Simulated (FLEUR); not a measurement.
## Magnetic state of Cu2O (Cuprite) from several starts

A self-consistent run ends on one state, which hangs on the start. Several orders of Cu2O (Cuprite) are started in FLEUR and their energies compared.

Method: PBEsol; all-electron FLAPW, Dirac cores, scalar-relativistic bands, in FLEUR MaX-R8.1.

The database entry behind the starting cell differs from later determinations by our own check (0.1 to 0.3 % short, probably kX units), so it need not match the best structure at ambient conditions.

### 1. The structure

The structure is cubic, space group Pn-3m (No. 224). Conventional cell: a = 4.260 Å, b = 4.260 Å, c = 4.260 Å, α = 90.00°, β = 90.00°, γ = 90.00°. Cu has 2 O at 1.84 Å nearest. O has 4 Cu at 1.84 Å nearest. Farther neighbours and most contacts between anions are not listed.

Coordinates:

```xyz
6
Lattice="4.2600 0.0000 0.0000 0.0000 4.2600 0.0000 0.0000 0.0000 4.2600" Properties=species:S:1:pos:R:3 pbc="T T T"
Cu    1.0650    1.0650    1.0650
Cu    1.0650    3.1950    3.1950
Cu    3.1950    3.1950    1.0650
Cu    3.1950    1.0650    3.1950
O     0.0000    0.0000    0.0000
O     2.1300    2.1300    2.1300
```

### 2. Start 1: ferro ++++

The parallel start comes first: it shows whether parallel moments hold.

inpgen writes inp.xml from crystal.txt; cutoffs, mixing, functional, smearing and local orbitals are then set in the file. The k list default-1 (kpts.xml, not shown) is a Γ-centred 6×6×6 mesh; where the ranks do not divide the number of points, some are split in two of half the weight.

Contents of inp.xml:

```
<?xml version="1.0" encoding="UTF-8" standalone="no"?>
<fleurInput fleurInputVersion="0.39">
   <comment>
      Cu2O
   </comment>
   <calculationSetup>
      <cutoffs Kmax="4.4" Gmax="13.2" GmaxXC="13.2" numbands="0"/>
      <scfLoop itmax="130" minDistance="0.00002" maxIterBroyd="15" imix="Anderson" alpha="0.05" precondParam="0.0" spinf="2.0" sdNocoIR="T"/>
      <coreElectrons ctail="T" frcor="F" kcrel="0" coretail_lmax="0"/>
      <xcFunctional name="PBEs" relativisticCorrections="F"/>
      <magnetism jspins="2"/>
      <soc l_soc="F" theta="0.0" phi="0.0" spav="F"/>
      <expertModes spex="0" secvar="F"/>
      <geometryOptimization l_f="F" forcealpha="1.0" forcemix="BFGS" epsdisp="0.00001" epsforce="0.00001"/>
      <ldaU l_linMix="F" mixParam="0.05" spinf="1.0"/>
   </calculationSetup>
   <cell>
      <bzIntegration valenceElectrons="56.0" mode="hist" fermiSmearingEnergy="0.00183747">
         <kPointListSelection listName="default-1"/>
         <xi:include xmlns:xi="http://www.w3.org/2001/XInclude" href="kpts.xml"> </xi:include>
      </bzIntegration>
      <xi:include xmlns:xi="http://www.w3.org/2001/XInclude" href="sym.xml"> </xi:include>
      <bulkLattice scale="1.0">
         <bravaisMatrix>
            <row-1>    8.0502332907959993     0.0000000000000000     0.0000000000000000</row-1>
            <row-2>    0.0000000000000000     8.0502332907959993     0.0000000000000000</row-2>
            <row-3>    0.0000000000000000     0.0000000000000000     8.0502332907959993</row-3>
         </bravaisMatrix>
      </bulkLattice>
   </cell>
   <atomSpecies>
      <species name="Copper (Cu1.000" element="Cu" atomicNumber="29">
         <mtSphere radius="2.17" gridPoints="717" logIncrement="0.017"/>
         <atomicCutoffs lmax="8" lnonsphr="6"/>
         <electronConfig flipSpins="F">
            <coreConfig>(1s1/2) (2s1/2) (2p1/2) (2p3/2) (3s1/2) (3p1/2) (3p3/2)</coreConfig>
            <valenceConfig>(4s1/2) (3d3/2) (3d5/2)</valenceConfig>
            <stateOccupation state="(4s1/2)" spinUp="1.0" spinDown="0.0"/>
         </electronConfig>
         <energyParameters s="4" p="4" d="3" f="4"/>
      </species>
      <species name="Oxygen (O)" element="O" atomicNumber="8">
         <mtSphere radius="1.23" gridPoints="407" logIncrement="0.026"/>
         <atomicCutoffs lmax="6" lnonsphr="4"/>
         <electronConfig flipSpins="F">
            <coreConfig>(1s1/2)</coreConfig>
            <valenceConfig>(2s1/2) (2p1/2) (2p3/2)</valenceConfig>
            <stateOccupation state="(2p1/2)" spinUp="0.666667" spinDown="0.666667"/>
            <stateOccupation state="(2p3/2)" spinUp="1.333333" spinDown="1.333333"/>
         </electronConfig>
         <energyParameters s="2" p="2" d="3" f="4"/>
      </species>
   </atomSpecies>
   <atomGroups>
      <atomGroup species="Copper (Cu1.000">
         <relPos label="                   1">.0000000000 .0000000000 .0000000000</relPos>
         <relPos label="                   2">.0000000000 1.000/2.000 1.000/2.000</relPos>
         <relPos label="                   3">1.000/2.000 1.000/2.000 .0000000000</relPos>
         <relPos label="                   4">1.000/2.000 .0000000000 1.000/2.000</relPos>
         <force calculate="T" relaxXYZ="TTT"/>
      </atomGroup>
      <atomGroup species="Oxygen (O)">
         <relPos label="                   5">-1.000/4.000 -1.000/4.000 -1.000/4.000</relPos>
         <relPos label="                   6">1.000/4.000 1.000/4.000 1.000/4.000</relPos>
         <force calculate="T" relaxXYZ="TTT"/>
      </atomGroup>
   </atomGroups>
   <output dos="F" band="F" slice="F">
      <bandDOS minEnergy="-.5*Htr" maxEnergy="0.5*Htr" sigma="0.015" storeEVData="T"/>
      <plotting iplot="0" polar="F">
         <plot TwoD="T" vec1="  1.0  0.0  0.0" vec2="  0.0  1.0  0.0" vec3="  0.0  0.0  1.0" zero="  0.0  0.0  0.0" file="plot"/>
      </plotting>
      <moessbauerParams electricFieldGradient="F" isomerShift="F" coreHyperfine="F" valenceHyperfine="F"/>
   </output>
</fleurInput>
```

Contents of crystal.txt:

```
Cu2O
&input film=F cartesian=F /
4.26000000000  0.00000000000  0.00000000000
0.00000000000  4.26000000000  0.00000000000
0.00000000000  0.00000000000  4.26000000000
1.8897261246
1.0 1.0 1.0

6
29 0.25000000000  0.25000000000  0.25000000000 : 1.000
29 0.25000000000  0.75000000000  0.75000000000 : 1.000
29 0.75000000000  0.75000000000  0.25000000000 : 1.000
29 0.75000000000  0.25000000000  0.75000000000 : 1.000
8 0.00000000000  0.00000000000  0.00000000000
8 0.50000000000  0.50000000000  0.50000000000

&kpt div1=6 div2=6 div3=6 gamma=T /
```

Run with:

```console
$ OMP_NUM_THREADS=1 inpgen -f crystal.txt > inpgen.log  # inp.xml is then edited as shown
$ OMP_NUM_THREADS=1 mpirun -n 4 fleur_MPI > fleur.log
```

Log:

```text
Welcome to FLEUR        (www.flapw.de)
      MaX-Release 8.1          (www.max-centre.eu)

 ========== k-point set info ==========
 Selected k-point list: default-1
 k-point list type: mesh
 6 x 6 x 6
 Number of k points: 20

 ------------Calculation Setup---------------------------
 Number of MPI-tasks      :            4
 Number of PE/node        :            4
 Number of OMP-threads    :            1
 k-points in parallel     :            4
 pe's per k-point         :            1
 No of k-point loops      :            5
 Eigenvalue solver        :       lapack
 Number of basis functions:          768
 Approximate size of matrices (H+S) per k-point:         0.009 GB
 --------------------------------------------------------
 Iteration:     1   Distance:      37.44723819 me/bohr^3
 Iteration:     2   Distance:      27.96363670 me/bohr^3
 Iteration:     3   Distance:      13.71189248 me/bohr^3
 Iteration:     4   Distance:      11.34699503 me/bohr^3
 Iteration:     5   Distance:      10.62229047 me/bohr^3
 Iteration:     6   Distance:       3.74452009 me/bohr^3
 Iteration:     7   Distance:       2.63023778 me/bohr^3
 Iteration:     8   Distance:       1.55920137 me/bohr^3
 Iteration:     9   Distance:       0.85885427 me/bohr^3
 Iteration:    10   Distance:       1.26406339 me/bohr^3
 Iteration:    11   Distance:       0.13075007 me/bohr^3
 Iteration:    12   Distance:       0.08601983 me/bohr^3
 Iteration:    13   Distance:       0.01305618 me/bohr^3
 Iteration:    14   Distance:       0.00412259 me/bohr^3
 Iteration:    15   Distance:       0.00244737 me/bohr^3
 Iteration:    16   Distance:       0.00236696 me/bohr^3
 Iteration:    17   Distance:       0.00203914 me/bohr^3
 Iteration:    18   Distance:       0.00056560 me/bohr^3
 Iteration:    19   Distance:       0.00027988 me/bohr^3
 Iteration:    20   Distance:       0.00006127 me/bohr^3
 Iteration:    21   Distance:       0.00017387 me/bohr^3
 Iteration:    22   Distance:       0.00002416 me/bohr^3
 Iteration:    23   Distance:       0.00000193 me/bohr^3

 ********************************************************************
 Run finished successfully
 Stop message:
   all done
 ********************************************************************

--- out.xml (last complete iteration) ---
<iteration numberForCurrentRun="   23" overallNumber="   23">
         <energyParameters units="Htr">
            <atomicEP atomType="1" spin="1" branch="4s" branchLowest="-3.89" branchHighest="1.73" value="0.0673871442"/>
            <atomicEP atomType="1" spin="1" branch="4p" branchLowest="-2.33" branchHighest="2.39" value="0.2170807064"/>
            <atomicEP atomType="1" spin="1" branch="3d" branchLowest="-9.99" branchHighest="0.23" value="0.1222235880"/>
            <atomicEP atomType="1" spin="1" branch="4f" branchLowest="-9.99" branchHighest="3.88" value="0.5431161565"/>
            <atomicEP atomType="2" spin="1" branch="2s" branchLowest="-18.43" branchHighest="1.63" value="-0.7190013642"/>
            <atomicEP atomType="2" spin="1" branch="2p" branchLowest="-9.99" branchHighest="1.69" value="-0.3624675735"/>
            <atomicEP atomType="2" spin="1" branch="3d" branchLowest="-9.99" branchHighest="7.71" value="-0.1361568604"/>
            <atomicEP atomType="2" spin="1" branch="4f" branchLowest="-9.99" branchHighest="13.49" value="0.0235296142"/>
            <atomicEP atomType="1" spin="2" branch="4s" branchLowest="-3.89" branchHighest="1.73" value="0.0673871413"/>
            <atomicEP atomType="1" spin="2" branch="4p" branchLowest="-2.33" branchHighest="2.39" value="0.2170807030"/>
            <atomicEP atomType="1" spin="2" branch="3d" branchLowest="-9.99" branchHighest="0.23" value="0.1222235891"/>
            <atomicEP atomType="1" spin="2" branch="4f" branchLowest="-9.99" branchHighest="3.88" value="0.5431161529"/>
            <atomicEP atomType="2" spin="2" branch="2s" branchLowest="-18.43" branchHighest="1.63" value="-0.7190013616"/>
            <atomicEP atomType="2" spin="2" branch="2p" branchLowest="-9.99" branchHighest="1.69" value="-0.3624675714"/>
            <atomicEP atomType="2" spin="2" branch="3d" branchLowest="-9.99" branchHighest="7.71" value="-0.1361568585"/>
            <atomicEP atomType="2" spin="2" branch="4f" branchLowest="-9.99" branchHighest="13.49" value="0.0235296161"/>
         </energyParameters>
         <bandgap value="0.4606423241" units="eV"/>
         <sumValenceSingleParticleEnergies value="3.0113240412" units="Htr"/>
         <FermiEnergy value="0.2190902138" units="Htr"/>
         <valenceDensity>
            <mtCharges spin="1">
               <mtCharge atomType="1" total="4.8986051" s="0.1811583" p="0.1300343" d="4.5609408" f="0.0186316"/>
               <mtCharge atomType="2" total="1.8900022" s="0.5872438" p="1.2986626" d="0.0036542" f="0.0003757"/>
            </mtCharges>
            <mtCharges spin="2">
               <mtCharge atomType="1" total="4.8986051" s="0.1811583" p="0.1300343" d="4.5609408" f="0.0186316"/>
               <mtCharge atomType="2" total="1.8900022" s="0.5872438" p="1.2986626" d="0.0036542" f="0.0003757"/>
            </mtCharges>
            <spinDependentCharge spin="1" total="28.0000000" interstitial="4.6255750" mtSpheres="23.3744250"/>
            <spinDependentCharge spin="2" total="28.0000000" interstitial="4.6255751" mtSpheres="23.3744249"/>
            <totalCharge value="56.0000000000"/>
         </valenceDensity>
         <coreStates atomType="     1" atomicNumber=" 29" spin="1" kinEnergy="    794.3314362554" eigValSum="   -474.3172042797" lostElectrons=" 0.004172">
            <state n="1" l="0" j="0.5" energy="-324.5833551631" weight="1.0000000000"/>
            <state n="2" l="0" j="0.5" energy="-38.6991579808" weight="1.0000000000"/>
            <state n="2" l="1" j="0.5" energy="-33.8740068572" weight="1.0000000000"/>
            <state n="2" l="1" j="1.5" energy="-33.1219919046" weight="2.0000000000"/>
            <state n="3" l="0" j="0.5" energy="-3.8986752172" weight="1.0000000000"/>
            <state n="3" l="1" j="0.5" energy="-2.4029431024" weight="1.0000000000"/>
            <state n="3" l="1" j="1.5" energy="-2.3075410749" weight="2.0000000000"/>
         </coreStates>
         <coreStates atomType="     1" atomicNumber=" 29" spin="2" kinEnergy="    794.3314362670" eigValSum="   -474.3172042711" lostElectrons=" 0.004172">
            <state n="1" l="0" j="0.5" energy="-324.5833551635" weight="1.0000000000"/>
            <state n="2" l="0" j="0.5" energy="-38.6991579802" weight="1.0000000000"/>
            <state n="2" l="1" j="0.5" energy="-33.8740068569" weight="1.0000000000"/>
            <state n="2" l="1" j="1.5" energy="-33.1219919042" weight="2.0000000000"/>
            <state n="3" l="0" j="0.5" energy="-3.8986752153" weight="1.0000000000"/>
            <state n="3" l="1" j="0.5" energy="-2.4029431006" weight="1.0000000000"/>
            <state n="3" l="1" j="1.5" energy="-2.3075410731" weight="2.0000000000"/>
         </coreStates>
         <coreStates atomType="     2" atomicNumber="  8" spin="1" kinEnergy="     29.0412438497" eigValSum="    -18.4259011466" lostElectrons=" 0.000005">
            <state n="1" l="0" j="0.5" energy="-18.4259011466" weight="1.0000000000"/>
         </coreStates>
         <coreStates atomType="     2" atomicNumber="  8" spin="2" kinEnergy="     29.0412438514" eigValSum="    -18.4259011453" lostElectrons=" 0.000005">
            <state n="1" l="0" j="0.5" energy="-18.4259011453" weight="1.0000000000"/>
         </coreStates>
         <allElectronCharges>
            <spinDependentCharge spin="1" total="66.0000000" interstitial="4.6419990" mtSpheres="61.3580010"/>
            <spinDependentCharge spin="2" total="66.0000000" interstitial="4.6419990" mtSpheres="61.3580009"/>
            <totalCharge value="131.9999999265"/>
         </allElectronCharges>
         <magneticMomentsInMTSpheres units="muBohr">
            <globalMagMoment atomType="1" vec="0.00000   0.00000   0.00000"/>
            <localMagMoment atomType="1" vec="0.00000   0.00000   0.00000"/>
            <globalMagMoment atomType="2" vec="0.00000   0.00000   0.00000"/>
            <localMagMoment atomType="2" vec="0.00000   0.00000   0.00000"/>
         </magneticMomentsInMTSpheres>
         <moessbauerParams unitsHFF="kG" unitsIS="e/bohr^3" unitsEFG="Htr/bohr^2">
         </moessbauerParams>
         <totalEnergy value="    -6764.6870912218" units="Htr">
            <sumOfEigenvalues value="    -3865.2299147458">
               <coreElectrons value="-3868.2412387871"/>
               <valenceElectrons value="3.0113240412"/>
            </sumOfEigenvalues>
            <densityCoulombPotentialIntegral value="-10373.6972852074"/>
            <densityEffectivePotentialIntegral value="-10742.5741920604"/>
            <chargeDenXCDenIntegral value="-281.5319000783"/>
            <FockExchangeEnergyValence value="0.0000000000"/>
            <FockExchangeEnergyCore value="0.0000000000"/>
            <atomTypeDependentContributions atomType="1">
               <electronNucleiInteractionDifferentMTs value="7949.7243022076"/>
               <MadelungTerm value="-43.0710913174"/>
            </atomTypeDependentContributions>
            <atomTypeDependentContributions atomType="2">
               <electronNucleiInteractionDifferentMTs value="167.6253022758"/>
               <MadelungTerm value="-13.2301300537"/>
            </atomTypeDependentContributions>
            <tkbTimesEntropy value="0.0000052236"/>
            <freeEnergy value="-6764.6870964455"/>
            <extrapolationTo0K value="-6764.6870938336"/>
         </totalEnergy>
         <densityConvergence units="me/bohr^3">
            <chargeDensity spin="1" distance="0.0000014010"/>
            <chargeDensity spin="2" distance="0.0000008470"/>
            <overallChargeDensity distance="0.0000019299"/>
            <spinDensity distance="0.0000012790"/>
         </densityConvergence>
      </iteration>
```

It took 49 s on 4 MPI ranks of AMD EPYC 7R43, shared host; peak memory 0.33 GiB.

The spin moment in the muffin-tin sphere vanishes on all atoms.

Numbers from this step:

* free energy: -184076.5134 eV
* program's band gap on this mesh (in a metal only a level spacing): 0.4606 eV
* final state: non-magnetic

After 23 cycles the seed has died away: no moment is left.

[end of part 1 of 2]

[Logs and program files are shortened in this print: banners, set-up blocks, solver, clock and traceback lines can be left out without a mark of their own.]

[Logs are printed without paths, hosts, clocks, repeated set-up lines and the standing remarks that a program may print on its own settings, such as how far it seeks lower states.]

[Hosts, paths, dates, database ids (printed as entryN), source tags and the programs' standing remarks are cut or masked in the printed files.]

[Where a cell is said to come from a database of computed structures, the database is the Materials Project.]
